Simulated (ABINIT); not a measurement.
# AgCl (Pm-3m): G0W0 with ABINIT, start to end, part 2 of 2

Aim: the G0W0 gap of AgCl (Pm-3m) on LDA, step by step.

ABINIT 10.8.3; LDA and many-body steps on it, plane waves. Known limits of the many-body steps: not at the basis limit; d shell near the gap, gap tends to lie low; no spin-orbit coupling; coarse k mesh.

So far. Step 2 (Ground state): The gap is indirect, with the least direct gap 1.51 eV higher. Step 3 (Bands along the symmetry lines): The gap is 0.273 eV, as in the run before at this level.

## Step 4: Empty states on the mesh, 4×4×4 mesh, 47 bands

Level of this step: DFT, LDA, plane waves, norm-conserving pseudopotentials (ABINIT).

The sums over transitions need many empty states on a uniform mesh; this step solves for them.

The input, run.abi:

```
acell 3*1.0 Angstrom
rprim 
  3.433973000000 0.000000000000 0.000000000000
  0.000000000000 3.433973000000 0.000000000000
  0.000000000000 0.000000000000 3.433973000000
ntypat 2
znucl 47 17
natom 2
typat 1 2
xred 
  0.000000000000 0.000000000000 0.000000000000
  0.500000000000 0.500000000000 0.500000000000
pp_dirpath "pseudos"
pseudos "Ag.upf, Cl.upf"
ecut 39
ngkpt 4 4 4
nshiftk 1
shiftk 0 0 0
kptopt 1
chksymbreak 0
iscf -2
irdden 1
istwfk *1
nband 47
nbdbuf 4
tolwfr 1e-09
nstep 60
prtvol 0
indata_prefix "in"
outdata_prefix "out"
tmpdata_prefix "tmp"
```

Launch:

```
OMP_NUM_THREADS=1 mpirun -n 4 abinit run.abi > log
```

Numbers of over 12 decimals in the logs are rounded to 6 here.

What it wrote:

```text
.Version 10.8.3 of ABINIT. v10.8.2 released Aug 2026.

 Symmetries : space group Pm -3 m (#221); Bravais cP (primitive cubic)
[... echo of the input left out ...]
== DATASET  1 ==================================================================
-   mpi_nproc: 4, omp_nthreads: 1 (-1 if OMP is not activated)

--- !DatasetInfo
iteration_state: {dtset: 1, }
dimensions: {natom: 2, nkpt: 10, mband: 47, nsppol: 1, nspinor: 1, nspden: 1, mpw: 3197, }
cutoff_energies: {ecut:  39.0, pawecutdg:  -1.0, }
electrons: {nelect:   2.60000000E+01, charge:   0.00000000E+00, occopt:   1.00000000E+00, tsmear:   1.00000000E-02, }

 Real(R)+Recip(G) space primitive vectors, cartesian coordinates (Bohr,Bohr^-1):
 R(1)=  6.4892685  0.0000000  0.0000000  G(1)=  0.1541006  0.0000000  0.0000000
 R(2)=  0.0000000  6.4892685  0.0000000  G(2)=  0.0000000  0.1541006  0.0000000
 R(3)=  0.0000000  0.0000000  6.4892685  G(3)=  0.0000000  0.0000000  0.1541006
 Unit cell volume ucvol=  2.7326703E+02 bohr^3
 Angles (23,13,12)=  9.00000000E+01  9.00000000E+01  9.00000000E+01 degrees

 getcut: wavevector=  0.0000  0.0000  0.0000  ngfft=  40  40  40
         ecut(hartree)=     39.000   => boxcut(ratio)=   2.19264

--- Pseudopotential description ------------------------------------------------
- Ag Generated using ONCVPSP code by D. R. Hamann
- 47.00000  19.00000  180309                  znucl, zion, pspdat
12 -1012 2 -1 1484                            pspcod,pspxc,lmax,lloc,mmax
     nproj     2     2     2
  pspatm : epsatm=   27.75151743
         --- l  ekb(1:nproj) -->
             0    9.563916   -0.377404
             1    3.385278   -0.142579
             2   -1.707172   -0.417657
 pspatm: atomic psp has been read  and splines computed

- Cl Generated using ONCVPSP code by D. R. Hamann
- 17.00000   7.00000  180309                  znucl, zion, pspdat
12 -1012 2 -1 1016                            pspcod,pspxc,lmax,lloc,mmax
     nproj     2     2     2
  pspatm : epsatm=    8.88507506
         --- l  ekb(1:nproj) -->
[...]
pspatm: atomic psp has been read  and splines computed

--------------------------------------------------------------------------------

================================================================================
 prteigrs : about to open file out_EIG
 Non-SCF case, kpt    1 (  0.00000  0.00000  0.00000), residuals and eigenvalues=
  4.75E-10  1.26E-10  1.68E-10  2.12E-10  1.11E-10  2.06E-10  2.77E-10  7.90E-11
  1.57E-10  4.80E-10  1.65E-10  2.80E-10  6.01E-10  1.37E-10  1.93E-10  5.63E-10
  5.30E-11  1.30E-10  1.34E-10  1.39E-10  1.77E-10  2.24E-10  9.29E-11  1.90E-10
[...]
3.15E-10  4.11E-10  8.10E-10  7.67E-10  2.95E-05  8.21E-05  1.18E-03
 -3.1236E+00 -1.7853E+00 -1.7853E+00 -1.7853E+00 -3.6749E-01  6.2544E-02
  6.2544E-02  9.7912E-02  9.7912E-02  9.7912E-02  1.1025E-01  1.1025E-01
  1.1025E-01  1.7593E-01  5.0299E-01  5.0299E-01  6.5603E-01  6.5603E-01
  6.5603E-01  7.4541E-01  7.4541E-01  7.4541E-01  9.0339E-01  9.0339E-01
  9.0339E-01  9.4177E-01  9.4177E-01  9.7806E-01  1.2249E+00  1.2611E+00
  1.2611E+00  1.2611E+00  1.3526E+00  1.3526E+00  1.3526E+00  1.3529E+00
  1.3529E+00  1.5590E+00  1.6794E+00  1.6794E+00  1.6794E+00  1.7723E+00
  1.7723E+00  1.7723E+00  1.9093E+00  1.9093E+00  1.9102E+00
 prteigrs : prtvol=0 or 1, do not print more k-points.

--- !ResultsGS
iteration_state: {dtset: 1, }
comment   : Summary of ground state results
lattice_vectors:
- [  6.4892685,   0.0000000,   0.0000000, ]
- [  0.0000000,   6.4892685,   0.0000000, ]
- [  0.0000000,   0.0000000,   6.4892685, ]
lattice_lengths: [   6.48927,    6.48927,    6.48927, ]
lattice_angles: [ 90.000,  90.000,  90.000, ] # degrees, (23, 13, 12)
lattice_volume:   2.7326703E+02
convergence: {deltae:  0.000E+00, res2:  0.000E+00, residm:  9.960E-10, diffor:  0.000E+00, }
etotal    :  -1.71398108E+02
entropy   :   0.00000000E+00
fermie    :   1.65894675E-01
cartesian_stress_tensor: null
pressure_GPa: null
xred      :
- [  0.0000E+00,   0.0000E+00,   0.0000E+00, Ag]
- [  5.0000E-01,   5.0000E-01,   5.0000E-01, Cl]
cartesian_forces: null
force_length_stats: {min: null, max: null, mean: null, }

 Integrated electronic density in atomic spheres:
 ------------------------------------------------
 Atom  Sphere_radius  Integrated_density
[...]
================================================================================

 ----iterations are completed or convergence reached----

 Mean square residual over all n,k,spin=   40.399E-11; max=  99.599E-11
 reduced coordinates (array xred) for    2 atoms
       0.000000000000      0.000000000000      0.000000000000
       0.500000000000      0.500000000000      0.500000000000

 cartesian coordinates (angstrom) at end:
    1      0.000000     0.000000     0.000000
    2      1.716986     1.716986     1.716986
 length scales=  1.889726125908  1.889726125908  1.889726125908 bohr
              =  1.000000000000  1.000000000000  1.000000000000 angstroms
 prteigrs : about to open file out_EIG
 Eigenvalues (hartree) for nkpt=  10  k points:
 kpt#   1, nband= 47, wtk=  0.01563, kpt=  0.0000  0.0000  0.0000 (reduced coord)
[...]
0.90339    0.94177    0.94177    0.97806    1.22494    1.26113    1.26113    1.26113
   1.35262    1.35262    1.35262    1.35289    1.35289    1.55901    1.67940    1.67940
   1.67940    1.77228    1.77228    1.77228    1.90930    1.90934    1.91022
 prteigrs : prtvol=0 or 1, do not print more k-points.

== END DATASET(S) ==============================================================
================================================================================

 -outvars: echo values of variables after computation  --------
            nband          47
             nkpt          10
          spgroup         221
 [... the other variables as echoed above ...]

 Calculation completed.
```

Elapsed: 8.4 s, on 4 MPI ranks of Arm Neoverse V2, shared host; peak memory 0.31 GiB.

This step gave:

```
gap                                                           : 0.2732 eV
k of the valence top                                          : 0.5, 0, 0
k of the conduction bottom                                    : 0, 0, 0
least direct gap                                              : 1.787 eV
k points computed                                             : 10
lowest point of the top converged band, above the valence top : 40.39 eV
```

On this mesh the gap is 0.273 eV.

## Step 5: Screening, 4×4×4 mesh, 43 bands, screening to 108.8 eV

The RPA dielectric matrix is built and inverted for each q.

This step: RPA screening on LDA, plane waves, norm-conserving pseudopotentials.

run.abi: that of step 4 with these lines changed.

```diff
@@ -20,10 +20,11 @@
 chksymbreak 0
-iscf -2
-irdden 1
 istwfk *1
-nband 47
-nbdbuf 4
-tolwfr 1e-09
-nstep 60
-prtvol 0
+occopt 1
+irdwfk 1
+optdriver 3
+nband 43
+ecuteps 4
+inclvkb 2
+awtr 1
+symchi 1
 indata_prefix "in"
```

What it wrote:

```text
.Version 10.8.3 of ABINIT. v10.8.2 released Aug 2026.

 Symmetries : space group Pm -3 m (#221); Bravais cP (primitive cubic)
[... echo of the input left out ...]
== DATASET  1 ==================================================================
-   mpi_nproc: 4, omp_nthreads: 1 (-1 if OMP is not activated)

--- !DatasetInfo
iteration_state: {dtset: 1, }
dimensions: {natom: 2, nkpt: 10, mband: 43, nsppol: 1, nspinor: 1, nspden: 1, mpw: 3197, }
cutoff_energies: {ecut:  39.0, pawecutdg:  -1.0, }
electrons: {nelect:   2.60000000E+01, charge:   0.00000000E+00, occopt:   1.00000000E+00, tsmear:   1.00000000E-02, }

 SCREENING: Calculation of the susceptibility and dielectric matrices

 Based on a program developped by R.W. Godby, V. Olevano, G. Onida, and L. Reining.
 Incorporated in ABINIT by V. Olevano, G.-M. Rignanese, and M. Torrent.
.Using double precision arithmetic ; gwpc =  8

[... cell and pseudopotentials left out ...]
--------------------------------------------------------------------------------

 ==== K-mesh for the wavefunctions ====
 Number of points in the irreducible wedge :    10
[... list of points left out ...]
 Together with 48 symmetry operations and time-reversal symmetry
 yields    64 points in the full Brillouin Zone.

 ==== Q-mesh for the screening function ====
 Number of points in the irreducible wedge :    10
[... list of points left out ...]
 Together with 48 symmetry operations and time-reversal symmetry
 yields    64 points in the full Brillouin Zone.

 setmesh: FFT mesh size selected  =    24x   24x   24
          total number of points  =        13824

 vcoul_init : cutoff-mode = AUXILIARY_FUNCTION
 q-points for optical limit:   1
     1)      0.000010    0.000020    0.000030

- screening: taking advantage of time-reversal symmetry
- Maximum band index for partially occupied states nbvw = 13
- Remaining bands to be divided among processors   nbcw = 30
- Number of bands treated by each node ~7

 Number of electrons calculated from density =   26.0000; Expected =   26.0000
 average of density, n =  0.095145
 r_s =    1.3589
 omega_plasma =   29.7542 [eV]

 calculating chi0 at frequencies [eV] :
  1    0.000000E+00    0.000000E+00
  2    0.000000E+00    2.975423E+01

--------------------------------------------------------------------------------
  q-point number  1        q = ( 0.000000, 0.000000, 0.000000) [r.l.u.]
--------------------------------------------------------------------------------
[... chi0 elements left out ...]
 For q-point:  0.000010 0.000020 0.000030
  dielectric constant =   8.3429
  dielectric constant without local fields =   8.7578

  Average fulfillment of the sum rule on Im[epsilon] for q-point    1 :     34.53  [%]
[... wings left out ...]
  q-point number  2        q = ( 0.250000, 0.000000, 0.000000) [r.l.u.]
--------------------------------------------------------------------------------
[... chi0 elements left out ...]
  Average fulfillment of the sum rule on Im[epsilon] for q-point    2 :     52.28  [%]

 [... 8 further q-points ...]
```

The job ended after 8.1 s (4 MPI ranks; peak memory 0.57 GiB; 32 s of CPU time).

This step gave:

* ε∞ with local fields, on this mesh, along the program's q direction: 8.343
* the same without local fields: 8.758
* plasma frequency: 29.75 eV
* plane waves in the screening matrix: 93

Local fields lower ε∞ by 5 %. On a Γ-centred mesh this coarse the value itself is usually too large, while a short band sum pulls it down.

## Step 6: Self-energy, 4×4×4 mesh, 43 bands, screening to 108.8 eV

The self-energy is evaluated for the states that the input lists, and the levels follow from it, in one-shot runs by the linearised quasiparticle equation.

This step: G0W0 on LDA, plane waves, norm-conserving pseudopotentials.

run.abi: that of step 5 with these lines changed.

```diff
@@ -23,8 +23,17 @@
 irdwfk 1
-optdriver 3
+optdriver 4
 nband 43
+gwcalctyp 0
+ecutsigx 39
+symsigma 1
+nkptgw 2
+kptgw 
+  0.5000000000 0.0000000000 0.0000000000
+  0.0000000000 0.0000000000 0.0000000000
+bdgw 
+  12 15
+  11 16
 ecuteps 4
-inclvkb 2
-awtr 1
-symchi 1
+irdscr 1
+ppmodel 1
 indata_prefix "in"
```

What it wrote:

```text
.Version 10.8.3 of ABINIT. v10.8.2 released Aug 2026.

 Symmetries : space group Pm -3 m (#221); Bravais cP (primitive cubic)
[... echo of the input left out ...]
== DATASET  1 ==================================================================
-   mpi_nproc: 4, omp_nthreads: 1 (-1 if OMP is not activated)

--- !DatasetInfo
iteration_state: {dtset: 1, }
dimensions: {natom: 2, nkpt: 10, mband: 43, nsppol: 1, nspinor: 1, nspden: 1, mpw: 3197, }
cutoff_energies: {ecut:  39.0, pawecutdg:  -1.0, }
electrons: {nelect:   2.60000000E+01, charge:   0.00000000E+00, occopt:   1.00000000E+00, tsmear:   1.00000000E-02, }

 SIGMA: Calculation of the GW corrections

 Based on a program developped by R.W. Godby, V. Olevano, G. Onida, and L. Reining.
 Incorporated in ABINIT by V. Olevano, G.-M. Rignanese, and M. Torrent.
.Using double precision arithmetic ; gwpc =  8

[... cell and pseudopotentials left out ...]
--------------------------------------------------------------------------------

 ==== K-mesh for the wavefunctions ====
 Number of points in the irreducible wedge :    10
[... list of points left out ...]
 Together with 48 symmetry operations and time-reversal symmetry
 yields    64 points in the full Brillouin Zone.

 ==== Q-mesh for screening function ====
 Number of points in the irreducible wedge :    10
[... list of points left out ...]
 Together with 48 symmetry operations and time-reversal symmetry
 yields    64 points in the full Brillouin Zone.

 vcoul_init : cutoff-mode = AUXILIARY_FUNCTION
 q-points for optical limit:   1
     1)      0.000010    0.000020    0.000030
 setmesh: FFT mesh size selected  =    40x   40x   40
          total number of points  =        64000

 Number of electrons calculated from density =   26.0000; Expected =   26.0000
 average of density, n =  0.095145
 r_s =    1.3589
 omega_plasma =   29.7542 [eV]

 === KS Band Gaps ===
  >>>> For spin  1
   Minimum direct gap =   1.7872 [eV], located at k-point      :   0.0000  0.0000  0.0000
   Fundamental gap    =   0.2732 [eV], Top of valence bands at :   0.5000  0.0000  0.0000
                                       Bottom of conduction at :   0.0000  0.0000  0.0000
 SIGMA fundamental parameters:
 PLASMON POLE MODEL  1
 number of plane-waves for SigmaX                 3191
 number of plane-waves for SigmaC and W             93
 number of plane-waves for wavefunctions          3191
 number of bands                                    43
 number of independent spin polarizations            1
 number of spinorial components                      1
 number of k-points in IBZ                          10
 number of q-points in IBZ                          10
 number of symmetry operations                      48
 number of k-points in BZ                           64
 number of q-points in BZ                           64
 number of frequencies for dSigma/dE                 9
 frequency step for dSigma/dE [eV]                0.25
 number of omega for Sigma on real axis              0
 max omega for Sigma on real axis  [eV]           0.00
 zcut for avoiding poles [eV]                     0.10

 EPSILON^-1 parameters (SCR file):
 dimension of the eps^-1 matrix on file             93
 dimension of the eps^-1 matrix used                93
 number of plane-waves for wavefunctions          3191
 number of bands                                    43
 number of q-points in IBZ                          10
 number of frequencies                               2
 number of real frequencies                          1
 number of imag frequencies                          1

 matrix elements of self-energy operator (all in [eV])

 Perturbative Calculation

--- !SelfEnergy_ee
iteration_state: {dtset: 1, }
kpoint     : [   0.500,    0.000,    0.000, ]
spin       : 1
KS_gap     :    4.617
QP_gap     :    6.004
Delta_QP_KS:    1.387
data: !SigmaeeData |
     Band     E0 <VxcDFT>   SigX SigC(E0)      Z dSigC/dE  Sig(E)    E-E0       E
       12   4.514 -18.976 -23.695   4.086   0.785  -0.273 -19.473  -0.497   4.017
       13   4.514 -18.976 -23.695   4.086   0.785  -0.273 -19.473  -0.497   4.017
       14   9.131 -10.713  -5.763  -3.868   0.823  -0.215  -9.823   0.890  10.021
       15   9.796 -14.024  -8.174  -4.301   0.798  -0.254 -12.788   1.235  11.031

--- !SelfEnergy_ee
iteration_state: {dtset: 1, }
kpoint     : [   0.000,    0.000,    0.000, ]
spin       : 1
KS_gap     :    1.787
QP_gap     :    3.309
Delta_QP_KS:    1.521
data: !SigmaeeData |
     Band     E0 <VxcDFT>   SigX SigC(E0)      Z dSigC/dE  Sig(E)    E-E0       E
       11   3.000 -14.227 -18.416   3.486   0.778  -0.285 -14.774  -0.547   2.453
       12   3.000 -14.227 -18.416   3.486   0.778  -0.285 -14.774  -0.547   2.453
       13   3.000 -14.227 -18.416   3.486   0.778  -0.285 -14.774  -0.547   2.453
       14   4.787 -11.879  -7.280  -3.410   0.819  -0.221 -10.905   0.974   5.762
       15  13.687 -12.371  -7.117  -3.965   0.817  -0.224 -11.318   1.053  14.740
       16  13.687 -12.371  -7.117  -3.965   0.817  -0.224 -11.318   1.053  14.740

== END DATASET(S) ==============================================================
================================================================================

 -outvars: echo values of variables after computation  --------
           etotal      0.0000000000E+00
            nband          43
             nkpt          10
          spgroup         221
 [... the other variables as echoed above ...]

 Calculation completed.
```

Elapsed: 3.2 s, on 4 MPI ranks; peak memory 0.5 GiB; 12 s of CPU time.

This step gave:

- G0W0 gap on the points computed: 1.745 eV
- starting gap on the mesh: 0.2732 eV
- k of the valence top: 0.5, 0, 0
- k of the conduction bottom: 0, 0, 0
- Z at the valence top: 0.785
- Z at the conduction bottom: 0.819
- least direct G0W0 gap on the computed points: 3.309 eV

The gap on the mesh goes from 0.27 eV to 1.74 eV, a correction of +1.47 eV.

Limits: finite bands, cutoff and mesh; d shell near the gap, gap tends to lie low; no spin-orbit coupling; coarse k mesh. v1 is the top filled band, c1 the lowest empty one. Levels before and after the correction, in eV, zero at the valence-band top of each column:

```csv
,conduction bottom,valence top
Kohn-Sham,0.27,0.00
G0W0,1.75,0.00
```

```csv
,level,energy (eV)
Kohn-Sham,(0.5 0 0) v2-v1,0.000
Kohn-Sham,(0.5 0 0) c1,4.617
Kohn-Sham,(0.5 0 0) c2,5.281
Kohn-Sham,Γ v3-v1,-1.514
Kohn-Sham,Γ c1,0.273
Kohn-Sham,Γ c2-c3,9.173
G0W0,(0.5 0 0) v2-v1,0.000
G0W0,(0.5 0 0) c1,6.004
G0W0,(0.5 0 0) c2,7.014
G0W0,Γ v3-v1,-1.564
G0W0,Γ c1,1.745
G0W0,Γ c2-c3,10.723
```

## Step 7: Where the time went

Times are wall times on 4 MPI ranks of Arm Neoverse V2, shared host, good to a factor of about two.

```csv
step,time,share,memory (GiB)
ground state,8.7 s,22 %,0.33
bands along the symmetry lines,11 s,28 %,0.34
empty states on the mesh,8.4 s,21 %,0.31
screening,8.1 s,21 %,0.57
self-energy,3.2 s,8 %,0.5
```

## Step 8: Outcome

```yaml
lda_gap: 0.27 eV, indirect
g0w0_gap_on_the_mesh: 1.74 eV
gw_settings: 4×4×4 mesh, 43 bands, screening to 108.8 eV, Godby-Needs plasmon pole
known_limits: not at the basis limit; d shell near the gap, gap tends to lie low; no spin-orbit coupling; coarse k mesh
```

**Reading.** G0W0 moves the gap on the mesh from 0.27 eV to 1.74 eV (+1.47 eV), with Z of 0.79 and 0.82 at the edges. Local fields lower the RPA ε∞ on this mesh from 8.76 to 8.34; a Γ-centred mesh this coarse tends to raise both, most where the direct gap is narrow, while a short band sum lowers them. Only 2 of the mesh's irreducible points were corrected, so a valley elsewhere could overtake. Bands and cutoff are finite, so the gap is not at the basis limit. The miss can reach some tenths of an eV and take either sign; the mesh is an error of its own. In the G0W0 run levels were corrected at 2 k points alone, so a gap called «on the mesh» is the least over those, and an edge elsewhere would be missed. The 4×4×4 mesh is coarse for this cell, which bears on the long-range parts of exchange and screening. A d shell, filled or nearly so, lies near the gap. One-shot GW converges very slowly in bands there, not always from below, and on a semilocal start the gap tends to come out low; starts rich in exact exchange can overshoot instead. The many-body steps are scalar-relativistic: spin-orbit coupling is not in them.

[Paths, hosts, dates, memory and timing lines, banners, echoed tables and standing remarks are left out of the program output.]

[Logs are printed without paths, hosts, clocks, repeated set-up lines and the standing remarks that a program may print on its own settings, such as how far it seeks lower states.]

[Runs of the session that timed out or met a known fault of the program may be left out.]

[Hosts, paths, dates, database ids (printed as entryN), source tags and the programs' standing remarks are cut or masked in the printed files.]

[G0W0 gaps are taken among the corrected bands and points alone; a level outside them can change the order at an edge.]

[Where the unnamed code stands beside ABINIT at settings called matched, ABINIT's density can come from a denser mesh and the files from another edition; pairs whose starting gaps differed by over 0.03 eV were left out, so agreement reads better than it is.]
